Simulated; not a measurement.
# EuAs2Rh2: parallel and opposed starts

Aim: find out whether EuAs2Rh2 carries moments, and which collinear order costs least.

Calculated with an electronic-structure code; PBEsol with U = 6 eV on Eu f; plane-wave spin-polarised DFT, collinear, default PAW files, self-consistent single point.

## 1. The starting structure

Symmetry: I4/mmm, No. 139, tetragonal system. Conventional cell: a = 4.075 Å, b = 4.075 Å, c = 11.295 Å, α = 90.00°, β = 90.00°, γ = 90.00°. Nearest to Eu lie 8 As at 3.25 Å and 8 Rh at 3.48 Å. Nearest to As lie 4 Rh at 2.43 Å and 1 As at 2.99 Å and 4 Eu at 3.25 Å. Rh has 4 As at 2.43 Å and 4 Rh at 2.88 Å and 4 Eu at 3.48 Å nearest. Farther neighbours are not listed.

Structure file:

```cif
data_structure
_symmetry_space_group_name_H-M 'P 1'
_symmetry_Int_Tables_number 1
_cell_length_a 6.3401
_cell_length_b 6.3401
_cell_length_c 6.3401
_cell_angle_alpha 142.509
_cell_angle_beta 142.509
_cell_angle_gamma 54.063
_cell_volume 93.78
loop_
_atom_site_label
_atom_site_type_symbol
_atom_site_fract_x
_atom_site_fract_y
_atom_site_fract_z
_atom_site_occupancy
Eu1 Eu 0.00000 0.00000 0.00000 1
As2 As 0.63255 0.63255 0.00000 1
As3 As 0.36745 0.36745 0.00000 1
Rh4 Rh 0.75000 0.25000 0.50000 1
Rh5 Rh 0.25000 0.75000 0.50000 1
```

## 2. Run 1 (ferro +)

The first start has every moment pointing the same way.

File input.yaml:

```yaml
crystal:
  lattice:
    - [-2.0375, 2.0375, 5.6475]
    - [2.0375, -2.0375, 5.6475]
    - [2.0375, 2.0375, -5.6475]
  atoms:
    - { symbol: Eu, position: [0.0, 0.0, 0.0], spin: 7.0 }
    - { symbol: As, position: [0.63255197, 0.63255197, 0.0] }
    - { symbol: As, position: [0.36744803, 0.36744803, 0.0] }
    - { symbol: Rh, position: [0.75, 0.25, 0.5] }
    - { symbol: Rh, position: [0.25, 0.75, 0.5] }
magnetization:
  spin_polarized: true
kpoints:
  mp_grid: { grid: [14, 14, 14] }
hamiltonian:
  xc: pbesol
  hubbard:
    sites: [{ species: Eu, l: f, u_eff: 6.0 }]
    projectors: ortho-atomic
scf:
  occupations: { method: fermi_dirac, width: 0.15 }
  lower_state_search: "off"
checkpoint:
  write: ground.run
  compress: false
  write_wavefunctions: false
  write_every: 100000
```

The run is started by

```
dft run input.yaml --threads 8 --pin off --max-ram 15360MiB --backend cpu --events-out ev --progress --plain --runs-dir out
```

Numbers of over 12 decimals in the logs are rounded to 6 here.

What it wrote:

```text
basis.fft_grid_basis auto: the FFT boxes are laid along the combinations [[1, 0, 1], [0, 1, 1], [0, 0, 1]] of the cell's own vectors, 4.075, 4.075 and 6.340 Å long. The dense box has 30×30×45 points. Along the cell's own vectors, as sized, it would have 45×45×45, 2.25 times as many. Of the 16 symmetry operations that the crystal satisfies within crystal.symmetry.tolerance (time reversal apart; of a slab, those that k [...]
band count auto-derived: 54, from the close of a first SCF at 53 (N_el = 81.0; filled up to band 41; 53 by the electrons, moments and atoms)
Engine: dft, aarch64-unknown-linux-gnu
Pseudopotentials: kind: paw
Pseudopotential: Eu, paw, valence charge 17, recommended cutoff 420 eV (normal), Eu.paw
Pseudopotential: As, paw, valence charge 15, recommended cutoff 420 eV (normal), As.paw
Pseudopotential: Rh, paw, valence charge 17, recommended cutoff 420 eV (normal), Rh.paw
Functional definition: PBEsol
  exchange = pbesol_x
  correlation = pbesol_c
Crystal: 5 atoms, lattice volume = 93.780 Å³
Basis set: ecut = 420 eV, 1847 PW (Γ), FFT grids on a1+a3, a2+a3, a3
Bands: 53, of which v1, the nominal top of the filled ones, is band 41 counted from 1 (40 counted from 0)
Symmetry: 16 space group operations
Space group: I4/mmm (ITA 139), of the structure as read, at distance tolerance 4.5e-5 Å
Magnetic group: BNS 139.531 (UNI 1191), of the structure as read, at distance tolerance 4.5e-5 Å
k-points: 244 of 2744
Non-local potential: Eu, projectors of the file, l = 0: 3, l = 1: 2, l = 2: 2, l = 3: 3
Non-local potential: As, projectors of the file, l = 0: 2, l = 1: 2, l = 2: 3, l = 3: 1
Non-local potential: Rh, projectors of the file, l = 0: 3, l = 1: 2, l = 2: 2, l = 3: 1
PAW form: soft (Blöchl's): semilocal exchange-correlation on the pseudo side does not see the compensation charge
PAW frozen core: Eu, regenerated for the run's functional, and the local potential with it (the file was generated under x = pbe(κ = 0.804, μ = 0.219515), c = pbe(β = 0.066725))
PAW frozen core: As, regenerated for the run's functional, and the local potential with it (the file was generated under x = pbe(κ = 0.804, μ = 0.219515), c = pbe(β = 0.066725))
PAW frozen core: Rh, regenerated for the run's functional, and the local potential with it (the file was generated under x = pbe(κ = 0.804, μ = 0.219515), c = pbe(β = 0.066725))
PAW one-centre angular grid: Eu, 590 points (default); XC on 64 Gauss nodes
PAW one-centre angular grid: As, 590 points (default); XC on 64 Gauss nodes
PAW one-centre angular grid: Rh, 590 points (default); XC on 64 Gauss nodes
Initial density: superposition of atomic densities (chi_scale 0.1, normalization cell)
Starting moments: Σ|m| = 7 μB on 1 of 5 sites
Initial wavefunctions: pseudopotential atomic-orbital guess
Functional: x = pbesol(κ = 0.804, μ = 0.123457), c = pbesol(β = 0.046)
SCF iter   1: F=—  HF=-30971.359041 eV  |F-HF|=—  |Δ(HF+E_count)|=         —  Δρ=2.16e-1 (↑2.16e-1 ↓1.65e-1)  dr2=1.11e1  dr2_m=2.97e1  M=7.585 μB ∫|m|=7.672 μB  β_m=1.00  ethr=3.10e-3  ⟨swp⟩=6.0  Hψ=85881  notcnv=0  defer=4
preconditioner: auto → Kerker (q_TF=auto, 2.662 Å⁻¹)  [metal: Δε(μ)=0.006 eV  Ē_g=9.980 eV  σ=0.150 eV  W_gap=0.01  n_scr=32 (ndim 8)  ℏωp=25.1 eV  f_vac=0.000  D(μ)=2.65/eV (n_scr^D=16)]
spin=Collinear: Kerker preconditioning applied to the charge; magnetization (m = ρ↑ − ρ↓) channel mixes plain (no charge-response kernel on spin).
SCF iter   2: F=—  HF=-30963.312909 eV  |F-HF|=—  |Δ(HF+E_count)|=    8.05e0  Δρ=4.14e-2 (↑4.14e-2 ↓2.21e-2)  dr2=1.51e0  dr2_m=5.78e-1  M=7.315 μB ∫|m|=7.412 μB  β_m=1.00  ethr=3.10e-3  ⟨swp⟩=3.5  Hψ=65543  notcnv=0  defer=56
SCF iter   3: F=—  HF=-30965.976750 eV  |F-HF|=—  |Δ(HF+E_count)|=    2.66e0  Δρ=1.36e-2 (↑1.36e-2 ↓7.46e-3)  dr2=3.37e-1  dr2_m=2.15e-2  M=7.222 μB ∫|m|=7.298 μB  β_m=1.00  ethr=1.87e-3  ⟨swp⟩=3.2  Hψ=58092  notcnv=0  defer=1294
SCF iter   4: F=—  HF=-30968.860016 eV  |F-HF|=—  |Δ(HF+E_count)|=    2.88e0  Δρ=4.69e-3 (↑4.35e-3 ↓4.69e-3)  dr2=8.38e-2  dr2_m=3.14e-3  M=7.192 μB ∫|m|=7.260 μB  β_m=1.00  ethr=4.16e-4  ⟨swp⟩=2.6  Hψ=47969  notcnv=0  defer=1493
SCF iter   5: F=—  HF=-30970.641864 eV  |F-HF|=—  |Δ(HF+E_count)|=    1.78e0  Δρ=4.07e-3 (↑4.07e-3 ↓2.43e-3)  dr2=1.21e-2  dr2_m=6.81e-3  M=7.177 μB ∫|m|=7.241 μB  β_m=0.30  ethr=1.04e-4  ⟨swp⟩=2.5  Hψ=46250  notcnv=0  defer=1504
Mixer restart at iter 5: flushing history
spin-set hold released at iteration 5 (site moments contracting): the magnetisation degrees of freedom join the quasi-Newton model from the next iteration; the mixer history was flushed
SCF iter   6: F=—  HF=-30971.261080 eV  |F-HF|=—  |Δ(HF+E_count)|=   6.19e-1  Δρ=2.84e-3 (↑2.70e-3 ↓2.84e-3)  dr2=7.67e-3  dr2_m=5.31e-3  M=7.180 μB ∫|m|=7.242 μB  β_m=0.65  ethr=1.50e-5  ⟨swp⟩=2.1  Hψ=44318  notcnv=0  defer=1499
SCF iter   7: F=—  HF=-30971.893649 eV  |F-HF|=—  |Δ(HF+E_count)|=   6.33e-1  Δρ=5.29e-3 (↑5.29e-3 ↓9.48e-4)  dr2=1.78e-2  dr2_m=8.01e-3  M=7.171 μB ∫|m|=7.231 μB  β_m=0.54  ethr=9.47e-6  ⟨swp⟩=3.0  Hψ=60010  notcnv=0  defer=1496
SCF iter   8: F=—  HF=-30971.887211 eV  |F-HF|=—  |Δ(HF+E_count)|=   6.44e-3  Δρ=1.37e-3 (↑1.37e-3 ↓8.96e-4)  dr2=1.09e-3  dr2_m=1.01e-3  M=7.184 μB ∫|m|=7.243 μB  β_m=0.77  ethr=9.47e-6  ⟨swp⟩=2.1  Hψ=44522  notcnv=0  defer=1497
SCF iter   9: F=—  HF=-30971.888060 eV  |F-HF|=—  |Δ(HF+E_count)|=   8.48e-4  Δρ=4.33e-4 (↑4.33e-4 ↓2.21e-4)  dr2=5.74e-4  dr2_m=5.50e-5  M=7.188 μB ∫|m|=7.248 μB  β_m=0.84  ethr=1.34e-6  ⟨swp⟩=2.1  Hψ=38357  notcnv=0  defer=1492
SCF iter  10: F=—  HF=-30971.888026 eV  |F-HF|=—  |Δ(HF+E_count)|=   3.38e-5  Δρ=1.74e-4 (↑1.52e-4 ↓1.74e-4)  dr2=1.19e-4  dr2_m=1.20e-6  M=7.191 μB ∫|m|=7.251 μB  β_m=0.71  ethr=7.09e-7  ⟨swp⟩=2.7  Hψ=39716  notcnv=0  defer=1492
SCF iter  11: F=—  HF=-30971.888004 eV  |F-HF|=—  |Δ(HF+E_count)|=   2.14e-5  Δρ=6.83e-5 (↑6.83e-5 ↓5.77e-5)  dr2=4.81e-5  dr2_m=6.05e-7  M=7.192 μB ∫|m|=7.252 μB  β_m=0.86  ethr=1.46e-7  ⟨swp⟩=2.0  Hψ=40065  notcnv=0  defer=1492
SCF iter  12: F=—  HF=-30971.888000 eV  |F-HF|=—  |Δ(HF+E_count)|=   4.09e-6  Δρ=1.72e-5 (↑1.58e-5 ↓1.72e-5)  dr2=3.18e-6  dr2_m=3.21e-8  M=7.194 μB ∫|m|=7.253 μB  β_m=0.79  ethr=5.94e-8  ⟨swp⟩=1.8  Hψ=29299  notcnv=0  defer=1520
SCF iter  13: F=—  HF=-30971.888000 eV  |F-HF|=—  |Δ(HF+E_count)|=   6.69e-7  Δρ=5.91e-6 (↑5.91e-6 ↓5.01e-6)  dr2=2.10e-7  dr2_m=3.52e-9  M=7.194 μB ∫|m|=7.254 μB  β_m=0.78  ethr=3.93e-9  ⟨swp⟩=2.0  Hψ=40898  notcnv=0  defer=1520
SCF iter  14: F=-30971.888000 eV  HF=-30971.888000 eV  |F-HF|=1.86e-8  |Δ(HF+E_count)|=   2.78e-8  Δρ=3.33e-6 (↑2.44e-6 ↓3.33e-6)  dr2=3.57e-8  dr2_m=1.68e-9  M=7.194 μB ∫|m|=7.254 μB  ethr=1.23e-10  ⟨swp⟩=9.0  Hψ=93317  notcnv=0
SCF 1, on 53 bands, converged in 14 iterations: F = -30971.888000 eV; the run's SCF on all bands comes behind
  greatest PAW one-centre occupation: 1.000 electrons in one spin orbital (limit 2), on the Eu atom at site 0 (counted from 0), in its partial waves of l = 0
The result of the SCF on 53 bands, without forces or a stress, told ahead of the SCF on all bands, whose result is the run's:
SCF converged after 14 iterations
Magnetization: 7.1940 μB (44.0970 up, 36.9030 down)
Absolute magnetization: 7.2524 μB (∫|ρ↑−ρ↓|, with the PAW one-centre terms)
Spin contamination: 0.1993 ħ² per cell (⟨S²⟩ above its minimum at these occupations)
Per-site moments (μB) at R_I (Å): [(6.932409, 1.339472), (-0.00754585, 1.002910), (-0.00754585, 1.002910), (0.030991, 1.002910), (0.030991, 1.002910)]
Free energy (F): -30971.888000 eV
Harris-Foulkes:  -30971.888000 eV  (|F-HF|=1.86e-8)
Internal energy: -30971.625847 eV  (E = F + TS)
E sigma→0 (E₀):  -30971.756923 eV
Entropy (-TS):   -0.262153 eV (-52.431 meV/atom)
Fermi energy:    15.890747 eV
--- Per-component energies (eV) ---
  E_band       = -647.877788
  E_kinetic    = 1713.389517
  E_local      = -9212.719267  (includes V_loc(G=0)·N_el)
  E_nonlocal   = -135.551390
  E_hartree    = 4122.404510
  E_xc         = -776.827397
  E_vxc        = -920.016791  (∫ρ·V_xc dr)
  E_hubbard    = 0.222079  (on-site DFT+U / exact-exchange correction)
  E_vhub       = -20.397966  (the Hubbard potential's part of the band-sum identity)
  E_paw        = -16929.407259  (= ΣΔE_a)
  E_vpaw       = -317.397922  (= ΣTr[D̂ρ^β])
  E_aug_tail   = 0.001625  (compensation charges beyond the density's cutoff)
  E_ewald      = -9756.210353
  E_core_change = 3.072088  (= ΣΔE_core)
  E_smearing   = -0.262153  (= −TS)
  E_closure    = 0.000000  (closes the sum)
  Σ components = -30971.888000   (vs F -30971.888000, Δ=0.00e0)
--- Band table (eV; the first three rows and the last of 488) ---
  k-point 0 ↑: bands = [... 37 lower, 14.0586, 14.0586, 14.3239, 14.5088, 14.7611, 14.7611, 15.6826, 15.8607, ... 8 higher]
  k-point 1 ↑: bands = [... 37 lower, 14.0429, 14.0778, 14.2610, 14.4183, 14.5647, 14.6822, 15.7756, 15.7929, ... 8 higher]
  k-point 2 ↑: bands = [... 37 lower, 14.0525, 14.0764, 14.1774, 14.2240, 14.2523, 14.4942, 15.6061, 15.9608, ... 8 higher]
  k-point 243 ↓: bands = [... 37 lower, 16.0360, 17.6080, 18.6421, 18.6421, 19.2032, 20.4448, 21.0862, 21.2006, ... 8 higher]
Bands: 54, of which v1, the nominal top of the filled ones, is band 41 counted from 1 (40 counted from 0)
Initial density: handed on by an earlier stage of this run
Starting moments: Σ|m| = 7 μB on 1 of 5 sites; this step starts from the density that it was given
iter 1 solved again at ethr=1.83e-7 eV; its pass at ethr=3.10e-3 eV (dr2=1.48e-4 eV) is discarded
SCF iter   1: F=—  HF=-30971.887999 eV  |F-HF|=—  |Δ(HF+E_count)|=         —  Δρ=3.51e-6 (↑2.53e-6 ↓3.51e-6)  dr2=3.85e-8  dr2_m=1.68e-9  M=7.194 μB ∫|m|=7.254 μB  β_m=0.30  ethr=1.83e-7  ⟨swp⟩=3.6  Hψ=170899  notcnv=0
eigensolver tolerance schedule: the retry pair's looser diagonalisation over-reported the residual by 3841.89 of it (diagonalisation noise at 0.29 of the residual, at the tolerance the schedule requests for it); recorded, not acted on — ethr = c·dr2/N_el stays at c = 1.0e-1
preconditioner: auto → Kerker (q_TF=auto, 2.662 Å⁻¹)  [metal: Δε(μ)=0.002 eV  Ē_g=10.877 eV  σ=0.150 eV  W_gap=0.00  n_scr=32 (ndim 8)  ℏωp=25.1 eV  f_vac=0.000  D(μ)=3.59/eV (n_scr^D=32)]
spin=Collinear: Kerker preconditioning applied to the charge; magnetization (m = ρ↑ − ρ↓) channel mixes plain (no charge-response kernel on spin).
SCF iter   2: F=—  HF=-30971.888000 eV  |F-HF|=—  |Δ(HF+E_count)|=   5.60e-8  Δρ=2.58e-6 (↑1.87e-6 ↓2.58e-6)  dr2=2.22e-8  dr2_m=1.01e-9  M=7.194 μB ∫|m|=7.254 μB  β_m=0.55  ethr=4.76e-11  ⟨swp⟩=8.0  Hψ=110018  notcnv=0
SCF iter   3: F=-30971.888000 eV  HF=-30971.888000 eV  |F-HF|=2.97e-9  |Δ(HF+E_count)|=   1.72e-9  Δρ=1.09e-6 (↑9.54e-7 ↓1.09e-6)  dr2=6.34e-9  dr2_m=1.85e-10  M=7.194 μB ∫|m|=7.254 μB  ethr=2.74e-11  ⟨swp⟩=1.4  Hψ=60891  notcnv=0
SCF 2 converged in 3 iterations: F = -30971.888000 eV  dr2 = 6.34e-9
SCF converged after 17 iterations (14 of them on 53 bands)
Magnetization: 7.1940 μB (44.0970 up, 36.9030 down)
Absolute magnetization: 7.2524 μB (∫|ρ↑−ρ↓|, with the PAW one-centre terms)
Spin contamination: 0.1993 ħ² per cell (⟨S²⟩ above its minimum at these occupations)
Per-site moments (μB) at R_I (Å): [(6.932411, 1.339472), (-0.00754583, 1.002910), (-0.00754583, 1.002910), (0.030996, 1.002910), (0.030996, 1.002910)]
Free energy (F): -30971.888000 eV
Harris-Foulkes:  -30971.888000 eV  (|F-HF|=2.97e-9)
Internal energy: -30971.625848 eV  (E = F + TS)
E sigma→0 (E₀):  -30971.756924 eV
Entropy (-TS):   -0.262152 eV (-52.430 meV/atom)
Fermi energy:    15.890737 eV
--- Per-component energies (eV) ---
  E_band       = -647.882024
  E_kinetic    = 1713.389514
  E_local      = -9212.720019  (includes V_loc(G=0)·N_el)
  E_nonlocal   = -135.552946
  E_hartree    = 4122.405223
  E_xc         = -776.827471
  E_vxc        = -920.016861  (∫ρ·V_xc dr)
  E_hubbard    = 0.222073  (on-site DFT+U / exact-exchange correction)
  E_vhub       = -20.397907  (the Hubbard potential's part of the band-sum identity)
  E_paw        = -16929.405581  (= ΣΔE_a)
  E_vpaw       = -317.397011  (= ΣTr[D̂ρ^β])
  E_aug_tail   = 0.001625  (compensation charges beyond the density's cutoff)
  E_ewald      = -9756.210353
  E_core_change = 3.072088  (= ΣΔE_core)
  E_smearing   = -0.262152  (= −TS)
  E_closure    = 0.000000  (closes the sum)
  Σ components = -30971.888000   (vs F -30971.888000, Δ=0.00e0)
--- Band table (eV; the first three rows and the last of 488) ---
  k-point 0 ↑: bands = [... 37 lower, 14.0585, 14.0585, 14.3238, 14.5088, 14.7611, 14.7611, 15.6826, 15.8607, ... 9 higher]
  k-point 1 ↑: bands = [... 37 lower, 14.0428, 14.0777, 14.2609, 14.4183, 14.5647, 14.6822, 15.7756, 15.7929, ... 9 higher]
  k-point 2 ↑: bands = [... 37 lower, 14.0525, 14.0764, 14.1774, 14.2240, 14.2523, 14.4942, 15.6061, 15.9608, ... 9 higher]
  k-point 243 ↓: bands = [... 37 lower, 16.0360, 17.6080, 18.6421, 18.6421, 19.2032, 20.4447, 21.0861, 21.2006, ... 9 higher]
Occupation matrices written to <dir>
```

The job ended after 41 s (8 threads of Arm Neoverse V2, shared host; peak memory 2.2 GiB).

Reading the cycles: dr2 is the Hartree energy of the density residual (eV), the measure of convergence; HF is the Harris–Foulkes estimate of the energy, which meets the free energy F at convergence.

Site moment by atom:

```tsv
atom	site moment (μB)
Eu1	6.93
As2	-0.01
As3	-0.01
Rh4	0.03
Rh5	0.03
```

The run ends ferromagnetic, with moments up to 6.93 μB.

## 3. Start 2: antiferro q=(0,0,1/2) +−

Wavevectors q are in fractions of the reciprocal vectors of the first cell as typed.

Now an order with opposed moments, at the same cutoff and smearing.

This order needs a doubled cell of 10 atoms.

input.yaml, the sections that differ from step 2:

```yaml
crystal:
  lattice:
    - [-2.0375, 2.0375, 5.6475]
    - [2.0375, -2.0375, 5.6475]
    - [4.075, 4.075, -11.295]
  atoms:
    - { symbol: Eu, position: [0.0, 0.0, 0.0], spin: 7.0 }
    - { symbol: Eu, position: [0.0, 0.0, 0.5], spin: -7.0 }
    - { symbol: As, position: [0.63255197, 0.63255197, 0.0] }
    - { symbol: As, position: [0.63255197, 0.63255197, 0.5] }
    - { symbol: As, position: [0.36744803, 0.36744803, 0.0] }
    - { symbol: As, position: [0.36744803, 0.36744803, 0.5] }
    - { symbol: Rh, position: [0.75, 0.25, 0.25] }
    - { symbol: Rh, position: [0.75, 0.25, 0.75] }
    - { symbol: Rh, position: [0.25, 0.75, 0.25] }
    - { symbol: Rh, position: [0.25, 0.75, 0.75] }
kpoints:
  mp_grid: { grid: [14, 14, 7] }
# magnetization, hamiltonian, scf, checkpoint: as in step 2
```

What it wrote:

```text
[...]
Crystal: 10 atoms, lattice volume = 187.561 Å³
Basis set: ecut = 420 eV, 3701 PW (Γ), FFT grids on a1+a2+a3, a2, −a1+a2
Bands: 106, of which v1, the nominal top of the filled ones, is band 81 counted from 1 (80 counted from 0)
Symmetry: 8 space group operations
[...]
k-points: 228 of 1372
[...]
Starting moments: Σ|m| = 14 μB on 2 of 10 sites
Starting magnetic order: antiferromagnet; a translation exchanges its spin sublattices: spin-degenerate at every k-point
[...]
SCF iter   1: F=—  HF=-61942.781761 eV  |F-HF|=—  |Δ(HF+E_count)|=         —  Δρ=1.92e-1 (↑1.92e-1 ↓1.92e-1)  dr2=2.26e1  dr2_m=5.94e1  M=0.000 μB ∫|m|=15.137 μB  β_m=1.00  ethr=3.10e-3  ⟨swp⟩=5.8  Hψ=83196  notcnv=0  defer=34
[...]
SCF iter  17: F=-61943.768145 eV  HF=-61943.768145 eV  |F-HF|=2.00e-8  |Δ(HF+E_count)|=   4.85e-9  Δρ=1.05e-6 (↑1.05e-6 ↓1.05e-6)  dr2=2.57e-8  dr2_m=1.30e-10  M=0.000 μB ∫|m|=14.329 μB  ethr=6.17e-11  ⟨swp⟩=12.5  Hψ=99220  notcnv=0
SCF 1, on 106 bands, converged in 17 iterations: F = -61943.768145 eV; the run's SCF on all bands comes behind
[...]
SCF converged after 17 iterations
Magnetization: 0.0000 μB (81.0000 up, 81.0000 down)
Absolute magnetization: 14.3293 μB (∫|ρ↑−ρ↓|, with the PAW one-centre terms)
[...]
Per-site moments (μB) at R_I (Å): [(6.919638, 1.339472), (-6.919638, 1.339472), (-0.000112249, 1.002910), (0.000112249, 1.002910), (-0.000112249, 1.002910), (0.000112249, 1.002910), (-1.3125970793690523e-17, 1.002910), (-1.3969915875718163e-16, 1.002910), (5.0967846000378684e-17, 1.002910), (4.575829558974422e-17, 1.002910)]
Free energy (F): -61943.768145 eV
[...]
Internal energy: -61943.244548 eV  (E = F + TS)
E sigma→0 (E₀):  -61943.506347 eV
Entropy (-TS):   -0.523596 eV (-52.360 meV/atom)
Fermi energy:    15.891559 eV
[...]
--- Band table (eV; the first three rows and the last of 456) ---
  k-point 0 ↑: bands = [... 77 lower, 14.5184, 14.8181, 14.8233, 15.2711, 15.7060, 16.0642, 16.1463, 16.1782, ... 21 higher]
  k-point 1 ↑: bands = [... 77 lower, 14.5951, 14.6058, 14.7389, 15.7700, 15.8268, 16.0253, 16.0947, 16.1805, ... 21 higher]
  k-point 2 ↑: bands = [... 77 lower, 14.2177, 14.5290, 14.9936, 15.8035, 15.9990, 16.1274, 16.1829, 16.4989, ... 21 higher]
  k-point 227 ↓: bands = [... 77 lower, 15.2392, 15.5547, 15.5717, 15.8961, 16.0568, 16.0936, 16.1000, 16.6935, ... 21 higher]
Bands: 108, of which v1, the nominal top of the filled ones, is band 81 counted from 1 (80 counted from 0)
[...]
SCF iter   3: F=-61943.768145 eV  HF=-61943.768145 eV  |F-HF|=4.79e-9  |Δ(HF+E_count)|=  6.33e-10  Δρ=6.42e-7 (↑6.42e-7 ↓6.42e-7)  dr2=8.78e-9  dr2_m=3.85e-11  M=0.000 μB ∫|m|=14.329 μB  ethr=1.01e-11  ⟨swp⟩=1.9  Hψ=52841  notcnv=0
SCF 2 converged in 3 iterations: F = -61943.768145 eV  dr2 = 8.78e-9
SCF converged after 20 iterations (17 of them on 106 bands)
Magnetization: 0.0000 μB (81.0000 up, 81.0000 down)
Absolute magnetization: 14.3293 μB (∫|ρ↑−ρ↓|, with the PAW one-centre terms)
[...]
Per-site moments (μB) at R_I (Å): [(6.919642, 1.339472), (-6.919642, 1.339472), (-0.0001122, 1.002910), (0.0001122, 1.002910), (-0.0001122, 1.002910), (0.0001122, 1.002910), (2.5431653870872422e-17, 1.002910), (-1.2168621979377884e-16, 1.002910), (-5.556820270528622e-17, 1.002910), (8.228253329200073e-17, 1.002910)]
Free energy (F): -61943.768145 eV
[...]
Internal energy: -61943.244550 eV  (E = F + TS)
E sigma→0 (E₀):  -61943.506348 eV
Entropy (-TS):   -0.523595 eV (-52.359 meV/atom)
Fermi energy:    15.891557 eV
[...]
--- Band table (eV; the first three rows and the last of 456) ---
  k-point 0 ↑: bands = [... 77 lower, 14.5184, 14.8181, 14.8233, 15.2711, 15.7060, 16.0642, 16.1463, 16.1782, ... 23 higher]
  k-point 1 ↑: bands = [... 77 lower, 14.5951, 14.6058, 14.7389, 15.7700, 15.8268, 16.0253, 16.0947, 16.1805, ... 23 higher]
  k-point 2 ↑: bands = [... 77 lower, 14.2177, 14.5290, 14.9936, 15.8035, 15.9990, 16.1274, 16.1829, 16.4989, ... 23 higher]
  k-point 227 ↓: bands = [... 77 lower, 15.2392, 15.5547, 15.5717, 15.8961, 16.0568, 16.0936, 16.1000, 16.6935, ... 23 higher]
Occupation matrices written to <dir>
```

Wall time 1.7 min (8 threads); peak memory 6.3 GiB; 14 min of CPU time.

Site moment by atom:

```tsv
atom	site moment (μB)
Eu1	6.92
Eu2	-6.92
As3	0.00
As4	0.00
As5	0.00
As6	0.00
Rh7	0.00
Rh8	0.00
Rh9	0.00
Rh10	0.00
```

The run ends antiferromagnetic, with moments up to 6.92 μB, 0.785 meV an atom above the first run in free energy.

(Continued in part 2 of 2.)

[Logs and program files are shortened in this print: banners, set-up blocks, solver, clock and traceback lines can be left out without a mark of their own.]

[Logs are printed without paths, hosts, clocks, repeated set-up lines and the standing remarks that a program may print on its own settings, such as how far it seeks lower states.]

[Hosts, paths, dates, database ids (printed as entryN), source tags and the programs' standing remarks are cut or masked in the printed files.]

[Where a cell is said to come from a database of computed structures, the database is the Materials Project.]
